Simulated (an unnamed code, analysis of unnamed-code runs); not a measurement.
# SiO2 (P3_121): Ga_Si, q = 0

One charge state (0) of a substitutional impurity in SiO2 (P3_121), run in a cell of 72 host atoms with 1 Si taken out and 1 Ga put in.

Main program and level: unnamed code; plane-wave PAW DFT, PBE; relaxation and single points of a defect supercell.

## Step 1: Starting point

The cell holds 72 atoms: 23 Si, 48 O and 1 Ga. Its edges and angles: a = 10.042 Å, b = 10.042 Å, c = 11.019 Å, α = 90.0°, β = 90.0°, γ = 120.0°. It derives from SiO2 (space group P3_121). Nearest the centre at fractional (0.262, 0.262, 0.500): Ga10 at 0.00 Å, O14 at 1.63 Å, O9 at 1.63 Å, O4 at 1.63 Å, O16 at 1.63 Å, Si12 at 3.12 Å, Si30 at 3.12 Å, Si2 at 3.12 Å.

Structure file:

```xyz
72
Lattice="10.0416 0.0000 0.0000 -5.0208 8.6963 0.0000 0.0000 0.0000 11.0185" Properties=species:S:1:pos:R:3 pbc="T T T"
Si    1.3143    2.2764    0.0000
Si   -1.1961    2.0718    3.6728
Si    2.3923    0.0000    1.8364
O     0.2443    1.8021    4.3769
O     0.8276    3.6586    0.7041
O    -1.0719    3.2356    2.5405
O     1.4385    1.1126    1.1323
O     3.3380    0.6895    2.9687
O     2.7547    2.5461    4.8051
Ga    1.3143    2.2764    5.5093
Si   -1.1961    2.0718    9.1821
Si    2.3923    0.0000    7.3457
O     0.2443    1.8021    9.8862
O     0.8276    3.6586    6.2134
O    -1.0719    3.2356    8.0498
O     1.4385    1.1126    6.6416
O     3.3380    0.6895    8.4780
O     2.7547    2.5461   10.3144
Si   -1.1961    6.6245    0.0000
Si   -3.7065    6.4199    3.6728
Si   -0.1181    4.3481    1.8364
O    -2.2661    6.1502    4.3769
O    -1.6828    8.0068    0.7041
O    -3.5823    7.5837    2.5405
O    -1.0719    5.4607    1.1323
O     0.8276    5.0376    2.9687
O     0.2443    6.8942    4.8051
Si   -1.1961    6.6245    5.5093
Si   -3.7065    6.4199    9.1821
Si   -0.1181    4.3481    7.3457
O    -2.2661    6.1502    9.8862
O    -1.6828    8.0068    6.2134
O    -3.5823    7.5837    8.0498
O    -1.0719    5.4607    6.6416
O     0.8276    5.0376    8.4780
O     0.2443    6.8942   10.3144
Si    6.3351    2.2764    0.0000
Si    3.8247    2.0718    3.6728
Si    7.4131    0.0000    1.8364
O     5.2651    1.8021    4.3769
O     5.8484    3.6586    0.7041
O     3.9489    3.2356    2.5405
O     6.4593    1.1126    1.1323
O     8.3588    0.6895    2.9687
O     7.7755    2.5461    4.8051
Si    6.3351    2.2764    5.5093
Si    3.8247    2.0718    9.1821
Si    7.4131    0.0000    7.3457
O     5.2651    1.8021    9.8862
O     5.8484    3.6586    6.2134
O     3.9489    3.2356    8.0498
O     6.4593    1.1126    6.6416
O     8.3588    0.6895    8.4780
O     7.7755    2.5461   10.3144
Si    3.8247    6.6245    0.0000
Si    1.3143    6.4199    3.6728
Si    4.9027    4.3481    1.8364
O     2.7547    6.1502    4.3769
O     3.3380    8.0068    0.7041
O     1.4385    7.5837    2.5405
O     3.9489    5.4607    1.1323
O     5.8484    5.0376    2.9687
O     5.2651    6.8942    4.8051
Si    3.8247    6.6245    5.5093
Si    1.3143    6.4199    9.1821
Si    4.9027    4.3481    7.3457
O     2.7547    6.1502    9.8862
O     3.3380    8.0068    6.2134
O     1.4385    7.5837    8.0498
O     3.9489    5.4607    6.6416
O     5.8484    5.0376    8.4780
O     5.2651    6.8942   10.3144
```

The host's dielectric constants go in as inputs: (2.49, 2.49, 2.52) for the electrons alone, (4.64, 4.64, 4.86) with the ions, computed on the host (DFPT, PBEsol, on the r2SCAN cell), and a cell off the functional's own equilibrium shifts the ionic part.

The cell's shortest repeat is 10.0 Å.

The total moment is held at 1 μB.

## Step 2: Geometry, PBE

Random displacements of about 0.05 Å break the site symmetry at the start, so that the relaxation can reach a distorted minimum if there is one. Forces are taken at the zone centre alone. The electron count is odd, so at least one spin is unpaired; this run locks the moment at 1 μB.

q0_M1.relax_smeared/input.yaml

```yaml
crystal:
  lattice:
    - [5.02080606, 0.0, 0.0]
    - [-2.51040303, 4.34814559, 0.0]
    - [0.0, 0.0, 5.50925012]
  atoms:
    - { symbol: Si, position: [0.52352922, 0.52352922, 0.0] }
    - { symbol: Si, position: [0.0, 0.47647078, 0.66666667] }
    - { symbol: Si, position: [0.47647078, 0.0, 0.33333333] }
    - { symbol: O, position: [0.2558748, 0.41444797, 0.79447018] }
    - { symbol: O, position: [0.58555203, 0.84142683, 0.12780351] }
    - { symbol: O, position: [0.15857317, 0.7441252, 0.46113685] }
    - { symbol: O, position: [0.41444797, 0.2558748, 0.20552982] }
    - { symbol: O, position: [0.7441252, 0.15857317, 0.53886315] }
    - { symbol: O, position: [0.84142683, 0.58555203, 0.87219649] }
  supercell: [2, 2, 2]
  defects: [{ substitution: { at: 9, symbol: Ga } }]
basis:
  ecutwfc: 420
  xc_grid: 2
hamiltonian:
  xc: pbe
  pseudopotentials: { kind: paw, paw: { folder: soft_1 } }
kpoints:
  mp_grid: { grid: [1, 1, 1] }
magnetization:
  spin_polarized: true
  initial_magnetization: 1
  spin_locking: { lock_magnetization: hard }
scf:
  occupations: { method: fermi_dirac, width: 0.01 }
  max_iter: 100
output:
  forces: true
  charged_corrections: { epsilon: [2.49, 2.49, 2.52], static_epsilon: [4.64, 4.64, 4.86] }
relax:
  f_tol: 0.01
  max_steps: 80
  random_displacement: { amplitude: 0.05, seed: 5025 }
checkpoint:
  write: "../q0_M1.relax_smeared.run"
  compress: false
  write_wavefunctions: true
  write_every: 100000
```

The run is started by

```console
$ dft run input.yaml --threads 4 --pin off --max-ram 11304MiB --backend cpu --events-out ev --progress --plain --runs-dir out
```

Numbers of over 12 decimals in the logs are rounded to 6 here.

The log of the run:

```text
[... repeated set-up lines and file paths are left out, and long positions are rounded to six places ...]
Engine: dft, aarch64-unknown-linux-gnu
Pseudopotentials: kind: paw
Pseudopotential: Si, paw, valence charge 4, recommended cutoff 420 eV (normal), soft_1/Si.paw
Pseudopotential: O, paw, valence charge 6, recommended cutoff 420 eV (normal), soft_1/O.paw
Pseudopotential: Ga, paw, valence charge 13, recommended cutoff 420 eV (normal), soft_1/Ga.paw
Functional definition: PBE
  parameter kappa = 0.804
  parameter beta = 0.066725
  exchange = pbe_x(kappa = kappa, mu = beta*pi^2/3)
  correlation = pbe_c(beta = beta)
Crystal: 72 atoms, lattice volume = 962.188 Å³
Basis set: ecut = 420 eV, 18793 PW (Γ), exchange–correlation on 144×144×150 points (8 copies of the dense FFT grid, shifted against one another)
Bands: 269, of which v1, the nominal top of the filled ones, is band 197 counted from 1 (196 counted from 0)
Symmetry: 1 space group operations
k-points: 1
Non-local potential: Si, projectors of the file, l = 0: 2, l = 1: 2, l = 2: 1
Non-local potential: O, projectors of the file, l = 0: 2, l = 1: 2, l = 2: 1
Non-local potential: Ga, projectors of the file, l = 0: 2, l = 1: 2, l = 2: 3, l = 3: 1
PAW form: soft (Blöchl's): semilocal exchange-correlation on the pseudo side does not see the compensation charge
PAW one-centre angular grid: Si, 110 points (default); XC on 64 Gauss nodes
PAW one-centre angular grid: O, 110 points (default); XC on 64 Gauss nodes
PAW one-centre angular grid: Ga, 590 points (default); XC on 64 Gauss nodes
Initial density: superposition of atomic densities (chi_scale 0.1, normalization cell, long waves kept (reshape's long-wave potential 0.36 eV rms))
Starting moments: Σ|m| = 1 μB on 72 of 72 sites
Initial wavefunctions: pseudopotential atomic-orbital guess
Functional: x = pbe(κ = 0.804, μ = 0.219515), c = pbe(β = 0.066725)
SCF iter   1: F=—  HF=-45757.290034 eV  |F-HF|=—  |Δ(HF+E_count)|=         —  Δρ=6.49e-2 (↑6.49e-2 ↓6.43e-2)  dr2=1.52e2  dr2_m=1.02e-1  M=1.000 μB ∫|m|=1.021 μB  β_m=0.30  ethr=3.10e-3  ⟨swp⟩=6.0  Hψ=2366  notcnv=0  defer=58
preconditioner: auto → Resta (q_TF=auto, 2.350 Å⁻¹)  ε∞=2.7  [insulator: Δε(μ)=0.037 eV  Ē_g=17.969 eV  σ=0.010 eV  W_gap=0.73  n_scr=212 (ndim 8)  ℏωp=23.7 eV  f_vac=0.016  D(μ)=23.68/eV (n_scr^D=144)  ε∞_Penn≈2.7]
spin=Collinear: Resta preconditioning applied to the charge; magnetization (m = ρ↑ − ρ↓) channel mixes plain (no charge-response kernel on spin).
SCF iter   2: F=—  HF=-45722.083959 eV  |F-HF|=—  |Δ(HF+E_count)|=    3.52e1  Δρ=3.05e-2 (↑2.98e-2 ↓3.05e-2)  dr2=3.60e1  dr2_m=1.50e-1  M=1.000 μB ∫|m|=1.050 μB  β_m=0.42  ethr=3.10e-3  ⟨swp⟩=3.0  Hψ=1036  notcnv=0  defer=132
SCF iter   3: F=—  HF=-45714.843725 eV  |F-HF|=—  |Δ(HF+E_count)|=    7.24e0  Δρ=1.81e-2 (↑1.33e-2 ↓1.81e-2)  dr2=5.38e0  dr2_m=2.60e-1  M=1.000 μB ∫|m|=1.121 μB  β_m=0.49  ethr=3.10e-3  ⟨swp⟩=4.0  Hψ=824  notcnv=0  defer=132
SCF iter   4: F=—  HF=-45714.361474 eV  |F-HF|=—  |Δ(HF+E_count)|=   4.82e-1  Δρ=1.50e-2 (↑7.68e-3 ↓1.50e-2)  dr2=3.50e0  dr2_m=3.72e-1  M=1.000 μB ∫|m|=1.133 μB  β_m=0.56  ethr=1.37e-3  ⟨swp⟩=2.0  Hψ=830  notcnv=0  defer=132
SCF iter   5: F=—  HF=-45715.238286 eV  |F-HF|=—  |Δ(HF+E_count)|=   8.77e-1  Δρ=1.81e-2 (↑5.83e-3 ↓1.81e-2)  dr2=5.19e0  dr2_m=4.87e-1  M=1.000 μB ∫|m|=1.144 μB  β_m=0.44  ethr=8.91e-4  ⟨swp⟩=4.0  Hψ=810  notcnv=0  defer=132
SCF iter   6: F=—  HF=-45714.597844 eV  |F-HF|=—  |Δ(HF+E_count)|=   6.40e-1  Δρ=1.19e-2 (↑2.58e-3 ↓1.19e-2)  dr2=2.08e0  dr2_m=2.63e-1  M=1.000 μB ∫|m|=1.129 μB  β_m=0.48  ethr=8.91e-4  ⟨swp⟩=2.0  Hψ=636  notcnv=0  defer=132
SCF iter   7: F=—  HF=-45714.490947 eV  |F-HF|=—  |Δ(HF+E_count)|=   1.07e-1  Δρ=1.09e-2 (↑1.38e-3 ↓1.09e-2)  dr2=1.32e0  dr2_m=2.38e-1  M=1.000 μB ∫|m|=1.125 μB  β_m=0.39  ethr=5.28e-4  ⟨swp⟩=3.0  Hψ=618  notcnv=0  defer=132
SCF iter   8: F=—  HF=-45714.392480 eV  |F-HF|=—  |Δ(HF+E_count)|=   9.85e-2  Δρ=7.62e-3 (↑1.15e-3 ↓7.62e-3)  dr2=7.62e-1  dr2_m=1.31e-1  M=1.000 μB ∫|m|=1.107 μB  β_m=0.49  ethr=3.35e-4  ⟨swp⟩=2.0  Hψ=516  notcnv=0  defer=132
SCF iter   9: F=—  HF=-45714.484609 eV  |F-HF|=—  |Δ(HF+E_count)|=   9.21e-2  Δρ=1.27e-2 (↑8.75e-4 ↓1.27e-2)  dr2=2.18e0  dr2_m=3.29e-1  M=1.000 μB ∫|m|=1.142 μB  β_m=0.39  ethr=1.94e-4  ⟨swp⟩=3.0  Hψ=582  notcnv=0  defer=132  recentre
SCF iter  10: F=—  HF=-45714.380605 eV  |F-HF|=—  |Δ(HF+E_count)|=   1.04e-1  Δρ=4.93e-3 (↑5.38e-4 ↓4.93e-3)  dr2=2.14e-1  dr2_m=5.54e-2  M=1.000 μB ∫|m|=1.088 μB  β_m=0.38  ethr=1.94e-4  ⟨swp⟩=2.0  Hψ=630  notcnv=0  defer=132
SCF iter  11: F=—  HF=-45714.385160 eV  |F-HF|=—  |Δ(HF+E_count)|=   4.56e-3  Δρ=4.71e-3 (↑3.63e-4 ↓4.71e-3)  dr2=2.70e-1  dr2_m=4.78e-2  M=1.000 μB ∫|m|=1.090 μB  β_m=0.57  ethr=5.44e-5  ⟨swp⟩=2.0  Hψ=418  notcnv=0  defer=132
SCF iter  12: F=—  HF=-45714.399095 eV  |F-HF|=—  |Δ(HF+E_count)|=   1.39e-2  Δρ=7.68e-3 (↑1.63e-4 ↓7.68e-3)  dr2=7.86e-1  dr2_m=1.30e-1  M=1.000 μB ∫|m|=1.099 μB  β_m=0.45  ethr=5.44e-5  ⟨swp⟩=3.0  Hψ=426  notcnv=0  defer=132  recentre
SCF iter  13: F=—  HF=-45714.384367 eV  |F-HF|=—  |Δ(HF+E_count)|=   1.47e-2  Δρ=2.99e-3 (↑1.33e-4 ↓2.99e-3)  dr2=5.67e-2  dr2_m=2.00e-2  M=1.000 μB ∫|m|=1.081 μB  β_m=0.32  ethr=5.44e-5  ⟨swp⟩=1.0  Hψ=406  notcnv=0  defer=132
SCF iter  14: F=—  HF=-45714.384255 eV  |F-HF|=—  |Δ(HF+E_count)|=   1.12e-4  Δρ=1.74e-3 (↑1.63e-4 ↓1.74e-3)  dr2=2.14e-2  dr2_m=6.82e-3  M=1.000 μB ∫|m|=1.081 μB  β_m=0.54  ethr=1.44e-5  ⟨swp⟩=2.0  Hψ=419  notcnv=0  defer=132
SCF iter  15: F=-45714.348410 eV  HF=-45714.385501 eV  |F-HF|=3.71e-2  |Δ(HF+E_count)|=   1.25e-3  Δρ=1.89e-3 (↑1.64e-4 ↓1.89e-3)  dr2=4.57e-2  dr2_m=7.85e-3  M=1.000 μB ∫|m|=1.084 μB  β_m=0.07  ethr=5.45e-6  ⟨swp⟩=2.5  Hψ=692  notcnv=0  defer=132
SCF iter  16: F=-45714.361582 eV  HF=-45714.385658 eV  |F-HF|=2.41e-2  |Δ(HF+E_count)|=   1.56e-4  Δρ=1.52e-3 (↑2.00e-4 ↓1.52e-3)  dr2=2.99e-2  dr2_m=5.27e-3  M=1.000 μB ∫|m|=1.087 μB  β_m=0.30  ethr=5.45e-6  ⟨swp⟩=3.0  Hψ=602  notcnv=0  defer=132
SCF iter  17: F=-45714.383062 eV  HF=-45714.384970 eV  |F-HF|=1.91e-3  |Δ(HF+E_count)|=   6.88e-4  Δρ=4.16e-4 (↑1.09e-4 ↓4.16e-4)  dr2=2.39e-3  dr2_m=3.88e-4  M=1.000 μB ∫|m|=1.085 μB  β_m=0.28  ethr=5.45e-6  ⟨swp⟩=1.0  Hψ=406  notcnv=0  defer=132
SCF iter  18: F=-45714.384845 eV  HF=-45714.384861 eV  |F-HF|=1.54e-5  |Δ(HF+E_count)|=   1.09e-4  Δρ=2.24e-4 (↑6.20e-5 ↓2.24e-4)  dr2=2.19e-4  dr2_m=1.49e-4  M=1.000 μB ∫|m|=1.085 μB  β_m=0.43  ethr=6.09e-7  ⟨swp⟩=2.0  Hψ=704  notcnv=0  defer=132
[...]
SCF iter   3: F=—  HF=-45719.615284 eV  |F-HF|=—  |Δ(HF+E_count)|=   6.34e-5  Δρ=4.85e-4 (↑6.68e-5 ↓4.85e-4)  dr2=3.56e-3  dr2_m=4.48e-4  M=1.000 μB ∫|m|=1.112 μB  β_m=0.28  ethr=1.12e-7  ⟨swp⟩=2.0  Hψ=713  notcnv=0  defer=130  recentre
SCF iter   4: F=—  HF=-45719.615143 eV  |F-HF|=—  |Δ(HF+E_count)|=   1.41e-4  Δρ=6.59e-5 (↑4.61e-5 ↓6.59e-5)  dr2=6.60e-5  dr2_m=5.20e-6  M=1.000 μB ∫|m|=1.112 μB  β_m=0.34  ethr=1.12e-7  ⟨swp⟩=2.0  Hψ=713  notcnv=0  defer=130
SCF iter   5: F=—  HF=-45719.614535 eV  |F-HF|=—  |Δ(HF+E_count)|=   6.08e-4  Δρ=4.41e-5 (↑1.89e-5 ↓4.41e-5)  dr2=3.01e-5  dr2_m=2.70e-6  M=1.000 μB ∫|m|=1.112 μB  β_m=0.32  ethr=1.68e-8  ⟨swp⟩=2.0  Hψ=713  notcnv=0  defer=130
SCF iter   6: F=—  HF=-45719.614535 eV  |F-HF|=—  |Δ(HF+E_count)|=   5.28e-7  Δρ=1.71e-5 (↑1.11e-5 ↓1.71e-5)  dr2=4.61e-6  dr2_m=4.21e-7  M=1.000 μB ∫|m|=1.112 μB  β_m=0.38  ethr=7.66e-9  ⟨swp⟩=1.5  Hψ=409  notcnv=0  defer=130
SCF iter   7: F=—  HF=-45719.614536 eV  |F-HF|=—  |Δ(HF+E_count)|=   1.58e-6  Δρ=2.39e-5 (↑6.57e-6 ↓2.39e-5)  dr2=9.10e-6  dr2_m=9.56e-7  M=1.000 μB ∫|m|=1.112 μB  β_m=0.28  ethr=1.17e-9  ⟨swp⟩=2.0  Hψ=713  notcnv=0  defer=130
SCF iter   8: F=—  HF=-45719.614536 eV  |F-HF|=—  |Δ(HF+E_count)|=   3.17e-7  Δρ=4.30e-6 (↑3.87e-6 ↓4.30e-6)  dr2=5.08e-7  dr2_m=6.65e-9  M=1.000 μB ∫|m|=1.112 μB  β_m=0.42  ethr=1.17e-9  ⟨swp⟩=2.0  Hψ=647  notcnv=0  defer=130
SCF iter   9: F=—  HF=-45719.614536 eV  |F-HF|=—  |Δ(HF+E_count)|=   5.30e-9  Δρ=3.29e-6 (↑9.76e-7 ↓3.29e-6)  dr2=1.40e-7  dr2_m=2.26e-8  M=1.000 μB ∫|m|=1.112 μB  β_m=0.54  ethr=1.29e-10  ⟨swp⟩=2.0  Hψ=675  notcnv=0  defer=130
iter 10 did not close the SCF: its close was put off for a magnetic moment that had not settled (scf_convergence_deferred on its scf_iter line)
SCF iter  10: F=-45719.614536 eV  HF=-45719.614536 eV  |F-HF|=6.69e-10  |Δ(HF+E_count)|=   2.09e-8  Δρ=1.03e-6 (↑5.30e-7 ↓1.03e-6)  dr2=1.82e-8  dr2_m=1.93e-9  M=1.000 μB ∫|m|=1.112 μB  β_m=0.56  ethr=2.54e-11  ⟨swp⟩=3.5  Hψ=1358  notcnv=0
iter 11 did not close the SCF: its close was put off for a magnetic moment that had not settled (scf_convergence_deferred on its scf_iter line)
SCF iter  11: F=-45719.614536 eV  HF=-45719.614536 eV  |F-HF|=2.27e-8  |Δ(HF+E_count)|=   9.04e-9  Δρ=1.36e-6 (↑2.60e-7 ↓1.36e-6)  dr2=2.89e-8  dr2_m=3.30e-9  M=1.000 μB ∫|m|=1.112 μB  β_m=0.45  ethr=4.63e-12  ⟨swp⟩=2.0  Hψ=1264  notcnv=0
iter 12 did not close the SCF: its close was put off for a magnetic moment that had not settled (scf_convergence_deferred on its scf_iter line)
SCF iter  12: F=-45719.614536 eV  HF=-45719.614536 eV  |F-HF|=2.27e-8  |Δ(HF+E_count)|=  3.64e-11  Δρ=1.36e-6 (↑2.05e-7 ↓1.36e-6)  dr2=2.87e-8  dr2_m=3.53e-9  M=1.000 μB ∫|m|=1.112 μB  β_m=0.33  ethr=4.63e-12  ⟨swp⟩=1.0  Hψ=1259  notcnv=0
iter 13 did not close the SCF: its close was put off for a magnetic moment that had not settled (scf_convergence_deferred on its scf_iter line)
SCF iter  13: F=-45719.614536 eV  HF=-45719.614536 eV  |F-HF|=4.90e-9  |Δ(HF+E_count)|=  2.62e-10  Δρ=6.39e-7 (↑1.14e-7 ↓6.39e-7)  dr2=6.55e-9  dr2_m=7.61e-10  M=1.000 μB ∫|m|=1.112 μB  β_m=0.50  ethr=4.63e-12  ⟨swp⟩=1.0  Hψ=954  notcnv=0
SCF iter  14: F=-45719.614536 eV  HF=-45719.614536 eV  |F-HF|=1.89e-10  |Δ(HF+E_count)|=  1.31e-10  Δρ=1.46e-7 (↑4.23e-8 ↓1.46e-7)  dr2=3.73e-10  dr2_m=3.71e-11  M=1.000 μB ∫|m|=1.112 μB  ethr=1.67e-12  ⟨swp⟩=1.0  Hψ=954  notcnv=0
SCF 8 converged in 14 iterations: F = -45719.614536 eV  dr2 = 3.73e-10
relax step   8: F+E_penalty+E_count = -45719.61453598 eV  Δ(F+E_penalty+E_count) = -1.165e-4 eV  max|allowed force component| = 3.633e-3 eV/Å  Δτ_max = 0.0046 Å  (14 SCF iters, accepted)
NSCF: frozen V_eff on 1 k-points
the band table was solved once a step of the walk had ended and its energy, with any forces and stress, was formed, with the checks that follow a solve (2568 applications of the Hamiltonian). They found nothing against the state; [...]
SCF converged after 14 iterations
Stability checked in part: among states of this total moment the steps that led to this state did not find it unstable. No probe was made; neither looks for a lower state of another moment (fixed_total_moment; see scf.lower_state_search)
Magnetization: 1.0000 μB (197.0000 up, 196.0000 down)
Absolute magnetization: 1.1116 μB (∫|ρ↑−ρ↓|, with the PAW one-centre terms)
Spin contamination: 0.0013 ħ² per cell (⟨S²⟩ above its minimum at these occupations)
Per-site moments (μB) at R_I (Å): [(-5.361165882639664e-5, 0.671451), (-0.000905934, 0.666924), (-2.4026855389845127e-5, 0.670483), [... 69 left out ...]
Free energy (F): -45719.614536 eV
Harris-Foulkes:  -45719.614536 eV  (|F-HF|=1.89e-10)
Internal energy: -45719.613921 eV  (E = F + TS)
E sigma→0 (E₀):  -45719.614229 eV
Entropy (-TS):   -0.000615 eV (-0.009 meV/atom)
Fermi energy:    2.153423 (↑ 4.804757, ↓ 2.153422) eV
--- Per-component energies (eV) ---
  E_band       = -1899.297543
  E_kinetic    = 9363.114224
  E_local      = -26161.311198  (includes V_loc(G=0)·N_el)
  E_nonlocal   = 2926.102538
  E_hartree    = 10072.513986
  E_xc         = -4817.635776
  E_vxc        = -5566.031032  (∫ρ·V_xc dr)
  E_paw        = -21629.680960  (= ΣΔE_a)
  E_vpaw       = -2606.239713  (= ΣTr[D̂ρ^β])
  E_aug_tail   = 0.039623  (compensation charges beyond the density's cutoff)
  E_ewald      = -15472.756358
  E_smearing   = -0.000615  (= −TS)
  E_closure    = -0.000000  (closes the sum)
  Σ components = -45719.614536   (vs F -45719.614536, Δ=0.00e0)
--- Forces (eV/Å), atoms counted from 1 ---
  atom   1  Si    -0.00008630    -0.00053137     0.00027276
  atom   2  Si    -0.00225562    -0.00166540    -0.00207293
  [... 1 atom left out ...]
  atom   4  O      0.00271762     0.00236821     0.00190865
  [... 3 atoms left out ...]
  atom   8  O      0.00039350     0.00037363     0.00016735
  atom   9  O      0.00056713     0.00039534     0.00087760
  atom  10  Ga    -0.00081593    -0.00350184    -0.00079269
  [... 1 atom left out ...]
  atom  12  Si     0.00071046    -0.00363292     0.00266954
  [... 1 atom left out ...]
  atom  14  O     -0.00060164     0.00199265     0.00079703
  [... 1 atom left out ...]
  atom  16  O      0.00001417     0.00309576    -0.00095714
  [... 13 atoms left out ...]
  atom  30  Si    -0.00145674     0.00076835     0.00016926
  [... 7 atoms left out ...]
  atom  38  Si     0.00059089    -0.00102968    -0.00212219
  [... 34 atoms left out ...]
  max |Σ_I F_I| component: 6.67e-6 eV/Å
--- Band table (eV) ---
  k-point 0 ↑: bands = ["-17.2146", "-16.8039", "-16.7961", "-16.7954", [... 261 left out ...] "13.5551", "13.6176", "13.6249", "13.6446"]
  k-point 0 ↓: bands = ["-17.2036", "-16.7912", "-16.7897", "-16.7834", [... 261 left out ...] "13.5621", "13.6275", "13.6331", "13.6562"]
--- Relaxed structure (8 steps of the walk, 8 accepted, 0 SCFs on fresh bases) ---
  F+E_penalty+E_count = -45719.61453598 eV   max|allowed force component| = 3.633e-3 eV/Å
  atoms:
    - { symbol: Si, position: [0.265793, 0.266076, -9.157616063421667e-5] }
    - { symbol: Si, position: [-0.000693, 0.234605, 0.328485] }
    [... 1 atom left out ...]
    - { symbol: O, position: [0.128175, 0.196012, 0.377171] }
    [... 3 atoms left out ...]
    - { symbol: O, position: [0.375077, 0.079135, 0.270253] }
    - { symbol: O, position: [0.453325, 0.299378, 0.443076] }
    - { symbol: Ga, position: [0.270489, 0.270794, 0.499892] }
    [... 1 atom left out ...]
    - { symbol: Si, position: [0.234325, -0.000388, 0.671309] }
    [... 1 atom left out ...]
    - { symbol: O, position: [0.299033, 0.453606, 0.556704] }
    [... 1 atom left out ...]
    - { symbol: O, position: [0.195753, 0.128484, 0.622610] }
    [... 13 atoms left out ...]
    - { symbol: Si, position: [0.235844, 0.511169, 0.667872] }
    [... 7 atoms left out ...]
    - { symbol: Si, position: [0.510888, 0.236154, 0.331934] }
    [... 34 atoms left out ...]
```

The job ended after 3 min (4 threads of Arm Neoverse V1, shared host; peak memory 1.8 GiB).

The steps of the relaxation:

```
step  energy less that of the first step (eV)  largest force component (eV/Å)
   1                                   0.0000                          9.2088
   2                                  -3.2910                          3.9810
   3                                  -5.0740                          0.9056
   4                                  -5.2199                          0.1595
   5                                  -5.2217                          0.1566
   6                                  -5.2287                          0.0311
   7                                  -5.2295                          0.0132
   8                                  -5.2296                          0.0036
```

The atoms that moved most (Å, from the sites as typed, ahead of the random displacement, the mean shift of all atoms taken out):

```
atom      dx      dy      dz  length
 O14  -0.102   0.282  -0.078   0.310
  O9   0.295   0.054   0.078   0.310
  O4   0.059  -0.101  -0.220   0.249
 O16  -0.117   0.001   0.220   0.249
 O34  -0.118   0.127   0.101   0.201
 O40   0.169  -0.039  -0.101   0.201
Si38   0.121  -0.022  -0.014   0.123
Si30  -0.079   0.093   0.014   0.123
```

The largest force component ends at 0.0036 eV/Å, within the tolerance of 0.01 eV/Å. The energy fell by 5.23 eV, counted from the randomly displaced start.

Neighbours of Ga10 at the end:

```
atom  distance (Å)
 O14         1.821
  O9         1.822
 O16         1.833
  O4         1.833
 Si2         3.182
Si12         3.182
Si30         3.196
Si38         3.196
```

[end of part 1 of 3]

[Logs are printed without paths, hosts, clocks, repeated set-up lines and the standing remarks that a program may print on its own settings, such as how far it seeks lower states.]

[Hosts, paths, dates, database ids (printed as entryN), source tags and the programs' standing remarks are cut or masked in the printed files.]

[A defect's name tells the site on which it was built; relaxed atoms can leave that site.]

[For some hosts the program warned that the k-mesh of the response run may be too coarse for force constants and the static dielectric constant; such warnings are not shown here.]
